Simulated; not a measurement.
## The energy per atom of Mg3As2 (Ia-3)

A reference phase for chemical potentials: Mg3As2 (Ia-3).

Calculated with an electronic-structure code; plane-wave PAW DFT, PBEsol; relaxation of a reference phase for chemical potentials; PAW set soft_1.

## Step 1: Starting point

It takes space group Ia-3 (No. 206, cubic). Conventional cell: a = 12.362 Å, b = 12.362 Å, c = 12.362 Å, α = 90.00°, β = 90.00°, γ = 90.00°. Nearest to Mg lie 4 As at 2.61 to 2.71 Å. Nearest to As lie 6 Mg at 2.61 to 2.71 Å. Nearest to As lie 6 Mg at 2.66 Å. Farther neighbours are not listed.

## Step 2: Reference phase

Cell and atoms are relaxed together, until forces and stress fall under their thresholds.

Contents of pbesol/input.yaml:

```yaml
crystal:
  lattice:
    - [-6.1810878, 6.1810878, 6.1810878]
    - [6.1810878, -6.1810878, 6.1810878]
    - [6.1810878, 6.1810878, -6.1810878]
  atoms:
    - { symbol: Mg, position: [0.49303225, 0.75886456, 0.0235833] }
    - { symbol: Mg, position: [0.26471874, 0.74113544, 0.23416769] }
    - { symbol: Mg, position: [0.00696775, 0.03055105, 0.26583231] }
    - { symbol: Mg, position: [0.46944895, 0.4764167, 0.23528126] }
    - { symbol: Mg, position: [0.4764167, 0.23528126, 0.46944895] }
    - { symbol: Mg, position: [0.0235833, 0.49303225, 0.75886456] }
    - { symbol: Mg, position: [0.74113544, 0.23416769, 0.26471874] }
    - { symbol: Mg, position: [0.26583231, 0.00696775, 0.03055105] }
    - { symbol: Mg, position: [0.75886456, 0.0235833, 0.49303225] }
    - { symbol: Mg, position: [0.23416769, 0.26471874, 0.74113544] }
    - { symbol: Mg, position: [0.03055105, 0.26583231, 0.00696775] }
    - { symbol: Mg, position: [0.23528126, 0.46944895, 0.4764167] }
    - { symbol: Mg, position: [0.50696775, 0.24113544, 0.9764167] }
    - { symbol: Mg, position: [0.73528126, 0.25886456, 0.76583231] }
    - { symbol: Mg, position: [0.99303225, 0.96944895, 0.73416769] }
    - { symbol: Mg, position: [0.53055105, 0.5235833, 0.76471874] }
    - { symbol: Mg, position: [0.76471874, 0.53055105, 0.5235833] }
    - { symbol: Mg, position: [0.96944895, 0.73416769, 0.99303225] }
    - { symbol: Mg, position: [0.76583231, 0.73528126, 0.25886456] }
    - { symbol: Mg, position: [0.24113544, 0.9764167, 0.50696775] }
    - { symbol: Mg, position: [0.73416769, 0.99303225, 0.96944895] }
    - { symbol: Mg, position: [0.25886456, 0.76583231, 0.73528126] }
    - { symbol: Mg, position: [0.9764167, 0.50696775, 0.24113544] }
    - { symbol: Mg, position: [0.5235833, 0.76471874, 0.53055105] }
    - { symbol: As, position: [0.72798969, 0.47798969, 0.25] }
    - { symbol: As, position: [0.75, 0.77201031, 0.02201031] }
    - { symbol: As, position: [0.02201031, 0.75, 0.77201031] }
    - { symbol: As, position: [0.25, 0.72798969, 0.47798969] }
    - { symbol: As, position: [0.47798969, 0.25, 0.72798969] }
    - { symbol: As, position: [0.77201031, 0.02201031, 0.75] }
    - { symbol: As, position: [0.27201031, 0.52201031, 0.75] }
    - { symbol: As, position: [0.25, 0.22798969, 0.97798969] }
    - { symbol: As, position: [0.97798969, 0.25, 0.22798969] }
    - { symbol: As, position: [0.75, 0.27201031, 0.52201031] }
    - { symbol: As, position: [0.52201031, 0.75, 0.27201031] }
    - { symbol: As, position: [0.22798969, 0.97798969, 0.25] }
    - { symbol: As, position: [0.5, 0.0, 0.0] }
    - { symbol: As, position: [0.0, 0.0, 0.5] }
    - { symbol: As, position: [0.0, 0.5, 0.0] }
    - { symbol: As, position: [0.5, 0.5, 0.5] }
basis:
  ecutwfc: 420
  xc_grid: 2
hamiltonian:
  xc: pbesol
  pseudopotentials: { kind: paw, paw: { folder: soft_1 }, xc_functional: pbe }
kpoints:
  mp_grid: { grid: [3, 3, 3] }
scf:
  occupations: { method: fermi_dirac, width: 0.01 }
  max_iter: 150
output:
  forces: true
  stress: true
relax:
  f_tol: 0.01
  max_steps: 60
  cell: {}
checkpoint:
  write: "../pbesol.run"
  compress: false
  write_wavefunctions: false
  write_every: 100000
```

On the command line:

```sh
$ dft run input.yaml --threads 4 --pin off --max-ram 7536MiB --backend cpu --events-out ev --progress --plain --runs-dir out
```

Numbers of over 12 decimals in the logs are rounded to 6 here.

The program printed:

```text
[... repeated set-up lines and file paths are left out, and long positions are rounded to six places ...]
Engine: dft, aarch64-unknown-linux-gnu
Pseudopotentials: kind: paw
Pseudopotential: Mg, paw, valence charge 10, recommended cutoff 420 eV (normal), soft_1/Mg.paw
Pseudopotential: As, paw, valence charge 15, recommended cutoff 420 eV (normal), soft_1/As.paw
Functional definition: PBEsol
  exchange = pbesol_x
  correlation = pbesol_c
Crystal: 40 atoms, lattice volume = 944.615 Å³
Basis set: ecut = 420 eV, 18533 PW (Γ), exchange–correlation on 144×144×144 points (8 copies of the dense FFT grid, shifted against one another)
Bands: 288, of which v1, the nominal top of the filled ones, is band 240 counted from 1 (239 counted from 0)
Symmetry: 24 space group operations
Space group: Ia-3 (ITA 206), of the structure as read, at distance tolerance 9.8e-5 Å
k-points: 4 of 27
Non-local potential: Mg, projectors of the file, l = 0: 3, l = 1: 2, l = 2: 1
Non-local potential: As, projectors of the file, l = 0: 2, l = 1: 2, l = 2: 3, l = 3: 1
PAW form: soft (Blöchl's): semilocal exchange-correlation on the pseudo side does not see the compensation charge
PAW frozen core: Mg, regenerated for the run's functional, and the local potential with it (the file was generated under x = pbe(κ = 0.804, μ = 0.219515), c = pbe(β = 0.066725))
PAW frozen core: As, regenerated for the run's functional, and the local potential with it (the file was generated under x = pbe(κ = 0.804, μ = 0.219515), c = pbe(β = 0.066725))
PAW one-centre angular grid: Mg, 110 points (default); XC on 64 Gauss nodes
PAW one-centre angular grid: As, 590 points (default); XC on 64 Gauss nodes
Initial density: superposition of atomic densities (chi_scale 0.1, normalization cell, long waves kept (reshape's long-wave potential 0.00 eV rms))
Initial wavefunctions: pseudopotential atomic-orbital guess
Functional: x = pbesol(κ = 0.804, μ = 0.123457), c = pbesol(β = 0.046)
SCF iter   1: F=—  HF=-122923.906363 eV  |F-HF|=—  |Δ(HF+E_count)|=         —  Δρ=3.56e-2  dr2=9.25e0  ethr=3.10e-3  ⟨swp⟩=6.0  Hψ=4139  notcnv=0  defer=42
preconditioner: auto → Resta (q_TF=auto, 2.437 Å⁻¹)  ε∞=3.8  [insulator: Δε(μ)=1.547 eV  Ē_g=8.178 eV  σ=0.010 eV  W_gap=1.00  n_scr=224 (ndim 8)  ℏωp=13.7 eV  f_vac=0.013  D(μ)=0.00/eV (n_scr^D=0)  ε∞_Penn≈3.8]
SCF iter   2: F=—  HF=-122922.385275 eV  |F-HF|=—  |Δ(HF+E_count)|=    1.52e0  Δρ=1.93e-2  dr2=3.23e0  ethr=1.93e-3  ⟨swp⟩=2.0  Hψ=1354  notcnv=0  defer=166
SCF iter   3: F=—  HF=-122921.998929 eV  |F-HF|=—  |Δ(HF+E_count)|=   3.86e-1  Δρ=2.57e-3  dr2=8.15e-2  ethr=6.73e-4  ⟨swp⟩=3.0  Hψ=1274  notcnv=0  defer=166
SCF iter   4: F=—  HF=-122921.992593 eV  |F-HF|=—  |Δ(HF+E_count)|=   6.34e-3  Δρ=1.26e-3  dr2=1.82e-2  ethr=1.70e-5  ⟨swp⟩=3.5  Hψ=2199  notcnv=0  defer=166
SCF iter   5: F=—  HF=-122921.993843 eV  |F-HF|=—  |Δ(HF+E_count)|=   1.25e-3  Δρ=4.57e-4  dr2=2.40e-3  ethr=3.79e-6  ⟨swp⟩=2.0  Hψ=1588  notcnv=0  defer=166
SCF iter   6: F=—  HF=-122921.995072 eV  |F-HF|=—  |Δ(HF+E_count)|=   1.23e-3  Δρ=1.09e-4  dr2=1.76e-4  ethr=4.99e-7  ⟨swp⟩=2.0  Hψ=1584  notcnv=0  defer=166
SCF iter   7: F=—  HF=-122921.995237 eV  |F-HF|=—  |Δ(HF+E_count)|=   1.65e-4  Δρ=2.33e-5  dr2=5.86e-6  ethr=3.67e-8  ⟨swp⟩=3.0  Hψ=1820  notcnv=0  defer=166
SCF iter   8: F=—  HF=-122921.995068 eV  |F-HF|=—  |Δ(HF+E_count)|=   1.68e-4  Δρ=4.66e-6  dr2=2.94e-7  ethr=1.22e-9  ⟨swp⟩=2.0  Hψ=1408  notcnv=0  defer=166
SCF iter   9: F=-122921.995069 eV  HF=-122921.995069 eV  |F-HF|=4.61e-9  |Δ(HF+E_count)|=   1.18e-7  Δρ=1.04e-6  dr2=1.73e-8  ethr=2.08e-11  ⟨swp⟩=4.5  Hψ=4000  notcnv=0
SCF 1 converged in 9 iterations: F = -122921.995069 eV  dr2 = 1.73e-8
  greatest PAW one-centre occupation: 1.000 electrons in one spin orbital (limit 2), on the Mg atom at site 23 (counted from 0), in its partial waves of l = 0
relax step   1: F+E_penalty+E_count = -122921.99506855 eV  Δ(F+E_penalty+E_count) = +0.000e0 eV  max|allowed force component| = 2.725e-2 eV/Å  Δτ_max = 0.0000 Å  P = -0.113 GPa  Ω = 944.615 Å³  (9 SCF iters, dr2 threshold 1.00e-7 eV, accepted)
[... the SCF cycles and remarks between the steps are left out from here to the last step ...]
relax step   2: F+E_penalty+E_count = -122922.00036792 eV  Δ(F+E_penalty+E_count) = -5.299e-3 eV  max|allowed force component| = 2.752e-2 eV/Å  Δτ_max = 0.0183 Å  P = +0.008 GPa  Ω = 942.086 Å³  energy of the carried Pulay correction = +2.164e-4 eV  (7 SCF iters, dr2 threshold 4.64e-8 eV, accepted)
relax step   3: F+E_penalty+E_count = -122922.00195126 eV  Δ(F+E_penalty+E_count) = -1.583e-3 eV  max|allowed force component| = 3.908e-3 eV/Å  Δτ_max = 0.0072 Å  P = +0.002 GPa  Ω = 942.226 Å³  energy of the carried Pulay correction = +2.044e-4 eV  (6 SCF iters, dr2 threshold 4.73e-8 eV, accepted)
Initial wavefunctions: pseudopotential atomic-orbital guess (no wavefunctions were taken with the density)
iter 1 solved again at ethr=6.72e-9 eV; its pass at ethr=3.10e-3 eV (dr2=3.22e-5 eV) is discarded
SCF iter   1: F=—  HF=-122922.001850 eV  |F-HF|=—  |Δ(HF+E_count)|=         —  Δρ=1.16e-6  dr2=1.32e-8  ethr=6.72e-9  ⟨swp⟩=6.0  Hψ=8684  notcnv=0
SCF iter   2: F=—  HF=-122922.001893 eV  |F-HF|=—  |Δ(HF+E_count)|=   4.34e-5  Δρ=7.35e-7  dr2=5.50e-9  ethr=2.75e-12  ⟨swp⟩=3.0  Hψ=2912  notcnv=0
SCF iter   3: F=—  HF=-122922.001893 eV  |F-HF|=—  |Δ(HF+E_count)|=   3.80e-9  Δρ=2.30e-7  dr2=8.10e-10  ethr=1.15e-12  ⟨swp⟩=2.0  Hψ=1559  notcnv=0
SCF iter   4: F=-122922.001893 eV  HF=-122922.001893 eV  |F-HF|=8.73e-11  |Δ(HF+E_count)|=  1.31e-10  Δρ=1.15e-7  dr2=1.01e-10  ethr=1.00e-12  ⟨swp⟩=4.0  Hψ=3560  notcnv=0
SCF 4 converged in 4 iterations: F = -122922.001893 eV  dr2 = 1.01e-10
relax step   4: F+E_penalty+E_count = -122922.00189341 eV  Δ(F+E_penalty+E_count) = +5.785e-5 eV  max|allowed force component| = 3.896e-3 eV/Å  Δτ_max = 0.0000 Å  P = +0.001 GPa  Ω = 942.226 Å³  stress off target by 1.28e-3 GPa  SCF on the basis re-selected at this cell (its energy is not comparable with the rows above)  (4 SCF iters)
basis re-selected at this cell: Δ(F+E_penalty+E_count) = +5.785e-5 eV, ΔP = -0.000 GPa vs the last step (what re-selecting the basis moved, of the pressure what is left beyond the Pulay correction that the steps carried, after the strain that the cell walked [...]
SCF converged after 4 iterations
Free energy (F): -122922.001893 eV
Harris-Foulkes:  -122922.001893 eV  (|F-HF|=8.73e-11)
Internal energy: -122922.001893 eV  (E = F + TS)
E sigma→0 (E₀):  -122922.001893 eV
Fermi energy:    6.163391 eV
--- Per-component energies (eV) ---
  E_band       = -12904.845254
  E_kinetic    = 3263.208297
  E_local      = -79216.527722  (includes V_loc(G=0)·N_el)
  E_nonlocal   = -1577.468373
  E_hartree    = 34737.958187
  E_xc         = -1759.301802
  E_vxc        = -2009.458196  (∫ρ·V_xc dr)
  E_paw        = -38500.386407  (= ΣΔE_a)
  E_vpaw       = -2840.512290  (= ΣTr[D̂ρ^β])
  E_aug_tail   = -0.003471  (compensation charges beyond the density's cutoff)
  E_ewald      = -39886.356180
  E_core_change = 16.875579  (= ΣΔE_core)
  E_smearing   = -0.000000  (= −TS)
  E_closure    = -0.000000  (closes the sum)
  Σ components = -122922.001893   (vs F -122922.001893, Δ=0.00e0)
--- Forces (eV/Å), atoms counted from 1 ---
  atom   1  Mg     0.00043773     0.00297045    -0.00055969
  atom   2  Mg    -0.00043773     0.00297045     0.00055969
  atom   3  Mg     0.00043773    -0.00297045     0.00055969
  atom   4  Mg    -0.00297045    -0.00055969    -0.00043773
  atom   5  Mg    -0.00055969    -0.00043773    -0.00297045
  atom   6  Mg    -0.00055969     0.00043773     0.00297045
  atom   7  Mg     0.00297045     0.00055969    -0.00043773
  atom   8  Mg     0.00055969     0.00043773    -0.00297045
  atom   9  Mg     0.00297045    -0.00055969     0.00043773
  atom  10  Mg     0.00055969    -0.00043773     0.00297045
  atom  11  Mg    -0.00297045     0.00055969     0.00043773
  atom  12  Mg    -0.00043773    -0.00297045    -0.00055969
  atom  13  Mg    -0.00043773    -0.00297045     0.00055969
  atom  14  Mg     0.00043773    -0.00297045    -0.00055969
  atom  15  Mg    -0.00043773     0.00297045    -0.00055969
  atom  16  Mg     0.00297045     0.00055969     0.00043773
  atom  17  Mg     0.00043773     0.00297045     0.00055969
  atom  18  Mg     0.00297045    -0.00055969    -0.00043773
  atom  19  Mg    -0.00055969     0.00043773    -0.00297045
  atom  20  Mg    -0.00297045     0.00055969    -0.00043773
  atom  21  Mg    -0.00055969    -0.00043773     0.00297045
  atom  22  Mg    -0.00297045    -0.00055969     0.00043773
  atom  23  Mg     0.00055969    -0.00043773    -0.00297045
  atom  24  Mg     0.00055969     0.00043773     0.00297045
  atom  25  As     0.00000000    -0.00000000     0.00389553
  atom  26  As    -0.00389553    -0.00000000     0.00000000
  atom  27  As    -0.00000000    -0.00389553     0.00000000
  atom  28  As     0.00389553     0.00000000     0.00000000
  atom  29  As     0.00000000     0.00389553     0.00000000
  atom  30  As    -0.00000000     0.00000000    -0.00389553
  atom  31  As     0.00000000    -0.00000000    -0.00389553
  atom  32  As     0.00389553     0.00000000    -0.00000000
  atom  33  As     0.00000000     0.00389553    -0.00000000
  atom  34  As    -0.00389553     0.00000000    -0.00000000
  atom  35  As    -0.00000000    -0.00389553    -0.00000000
  atom  36  As     0.00000000    -0.00000000     0.00389553
  atom  37  As     0.00000000    -0.00000000    -0.00000000
  atom  38  As     0.00000000    -0.00000000     0.00000000
  atom  39  As     0.00000000    -0.00000000    -0.00000000
  atom  40  As     0.00000000    -0.00000000    -0.00000000
  max |Σ_I F_I| component: 3.21e-18 eV/Å
--- Stress (GPa, compression-positive) ---
        0.001283      -0.000000       0.000000
       -0.000000       0.001283       0.000000
        0.000000       0.000000       0.001283
  P = ⅓ Tr σ = 0.0013 GPa (0.013 kbar)
--- Relaxed structure (3 steps of the walk, 3 accepted, 1 SCFs on fresh bases) ---
  F+E_penalty+E_count = -122922.00189341 eV   max|allowed force component| = 3.896e-3 eV/Å   (the final SCF, on the basis selected at the relaxed cell)
  cell:  # Å, volume = 942.2264 Å³
    - [-6.175874, 6.175874, 6.175874]
    - [6.175874, -6.175874, 6.175874]
    - [6.175874, 6.175874, -6.175874]
  atoms:
    - { symbol: Mg, position: [0.493142, 0.759316, 0.024914] }
    - { symbol: Mg, position: [0.265598, 0.740684, 0.233825] }
    - { symbol: Mg, position: [0.006858, 0.031773, 0.266175] }
    - { symbol: Mg, position: [0.468227, 0.475086, 0.234402] }
    - { symbol: Mg, position: [0.475086, 0.234402, 0.468227] }
    - { symbol: Mg, position: [0.024914, 0.493142, 0.759316] }
    - { symbol: Mg, position: [0.740684, 0.233825, 0.265598] }
    - { symbol: Mg, position: [0.266175, 0.006858, 0.031773] }
    - { symbol: Mg, position: [0.759316, 0.024914, 0.493142] }
    - { symbol: Mg, position: [0.233825, 0.265598, 0.740684] }
    - { symbol: Mg, position: [0.031773, 0.266175, 0.006858] }
    - { symbol: Mg, position: [0.234402, 0.468227, 0.475086] }
    - { symbol: Mg, position: [0.506858, 0.240684, 0.975086] }
    - { symbol: Mg, position: [0.734402, 0.259316, 0.766175] }
    - { symbol: Mg, position: [0.993142, 0.968227, 0.733825] }
    - { symbol: Mg, position: [0.531773, 0.524914, 0.765598] }
    - { symbol: Mg, position: [0.765598, 0.531773, 0.524914] }
    - { symbol: Mg, position: [0.968227, 0.733825, 0.993142] }
    - { symbol: Mg, position: [0.766175, 0.734402, 0.259316] }
    - { symbol: Mg, position: [0.240684, 0.975086, 0.506858] }
    - { symbol: Mg, position: [0.733825, 0.993142, 0.968227] }
    - { symbol: Mg, position: [0.259316, 0.766175, 0.734402] }
    - { symbol: Mg, position: [0.975086, 0.506858, 0.240684] }
    - { symbol: Mg, position: [0.524914, 0.765598, 0.531773] }
    - { symbol: As, position: [0.727097, 0.477097, 0.25] }
    - { symbol: As, position: [0.750000, 0.772903, 0.022903] }
    - { symbol: As, position: [0.022903, 0.750000, 0.772903] }
    - { symbol: As, position: [0.25, 0.727097, 0.477097] }
    - { symbol: As, position: [0.477097, 0.25, 0.727097] }
    - { symbol: As, position: [0.772903, 0.022903, 0.750000] }
    - { symbol: As, position: [0.272903, 0.522903, 0.75] }
    - { symbol: As, position: [0.25, 0.227097, 0.977097] }
    - { symbol: As, position: [0.977097, 0.25, 0.227097] }
    - { symbol: As, position: [0.75, 0.272903, 0.522903] }
    - { symbol: As, position: [0.522903, 0.75, 0.272903] }
    - { symbol: As, position: [0.227097, 0.977097, 0.25] }
    - { symbol: As, position: [0.5, 0.0, 0.0] }
    - { symbol: As, position: [0.0, 0.0, 0.5] }
    - { symbol: As, position: [0.0, 0.5, 0.0] }
    - { symbol: As, position: [0.5, 0.5, 0.5] }
```

It took 1.8 min on 4 threads of Arm Neoverse V1, shared host; peak memory 4.2 GiB.

Step by step:

```tsv
step	energy less that of the first step (eV)	largest force component (eV/Å)	pressure (GPa)	volume (Å³)
1	0.0000	0.0272	-0.11	944.61
2	-0.0053	0.0275	0.01	942.09
3	-0.0069	0.0039	0.00	942.23
4*	-0.0068	0.0039	0.00	942.23
```

Relaxation steps marked * repeat the geometry before them on a plane-wave basis chosen anew for their cell, so energy and pressure can jump there.

The run keeps the 24 symmetry operations that it works with, so distortions that break them were not tested.

```tsv
conventional cell, symmetrised	before	after	change
a (Å)	12.362	12.352	-0.1 %
b (Å)	12.362	12.352	-0.1 %
c (Å)	12.362	12.352	-0.1 %
volume (Å³/atom)	23.62	23.56	-0.3 %
```

The atoms that moved most (Å, as changes of fractional coordinates times the final cell):

```tsv
atom	dx	dy	dz	length
Mg19	-0.005	0.010	-0.006	0.013
Mg3	0.010	-0.006	0.005	0.013
Mg7	0.006	0.005	-0.010	0.013
Mg2	-0.010	0.006	0.005	0.013
Mg10	0.005	-0.010	0.006	0.013
Mg14	0.010	-0.006	-0.005	0.013
Mg22	-0.006	-0.005	0.010	0.013
Mg12	-0.010	-0.006	-0.005	0.013
```

The relaxed structure:

```
Mg As
1.0
    -6.17587    6.17587    6.17587
     6.17587   -6.17587    6.17587
     6.17587    6.17587   -6.17587
Mg As
24 16
Direct
  0.49314 0.75932 0.02491
  0.26560 0.74068 0.23383
  0.00686 0.03177 0.26617
  0.46823 0.47509 0.23440
  0.47509 0.23440 0.46823
  0.02491 0.49314 0.75932
  0.74068 0.23383 0.26560
  0.26617 0.00686 0.03177
  0.75932 0.02491 0.49314
  0.23383 0.26560 0.74068
  0.03177 0.26617 0.00686
  0.23440 0.46823 0.47509
  0.50686 0.24068 0.97509
  0.73440 0.25932 0.76617
  0.99314 0.96823 0.73383
  0.53177 0.52491 0.76560
  0.76560 0.53177 0.52491
  0.96823 0.73383 0.99314
  0.76617 0.73440 0.25932
  0.24068 0.97509 0.50686
  0.73383 0.99314 0.96823
  0.25932 0.76617 0.73440
  0.97509 0.50686 0.24068
  0.52491 0.76560 0.53177
  0.72710 0.47710 0.25000
  0.75000 0.77290 0.02290
  0.02290 0.75000 0.77290
  0.25000 0.72710 0.47710
  0.47710 0.25000 0.72710
  0.77290 0.02290 0.75000
  0.27290 0.52290 0.75000
  0.25000 0.22710 0.97710
  0.97710 0.25000 0.22710
  0.75000 0.27290 0.52290
  0.52290 0.75000 0.27290
  0.22710 0.97710 0.25000
  0.50000 0.00000 0.00000
  0.00000 0.00000 0.50000
  0.00000 0.50000 0.00000
  0.50000 0.50000 0.50000
```

Numbers from this step:

```yaml
energy_per_atom_on_the_program_s_zero: -3073.0500 eV
```

The cell shrank by 0.3 % in volume. First to last step the energy falls by 0.007 eV, across changes of basis; the largest move, 0.013 Å, is that of Mg19 and 23 other atoms alike.

## Step 3: What came out

| Property | Result |
| --- | --- |
| formation energy from Mg (hcp) and As (grey arsenic (A7)) | -0.605 eV/atom |
| volume per atom, start and end | 23.62 and 23.56 Å³ |
| cell vectors at the end, lengths | 10.697, 10.697, 10.697 Å |

**Reading.** The cell shrank by 0.3 % in volume. First to last step the energy falls by 0.007 eV, across changes of basis; the largest move, 0.013 Å, is that of Mg19 and 23 other atoms alike. The energy per atom is on the program's own zero and has a meaning only in differences between runs alike.

[Logs are printed without paths, hosts, clocks, repeated set-up lines and the standing remarks that a program may print on its own settings, such as how far it seeks lower states.]

[Elemental Th, Pa, Ac and Ra were run at their measured lattice, without relaxation.]

[Hosts, paths, dates, database ids (printed as entryN), source tags and the programs' standing remarks are cut or masked in the printed files.]
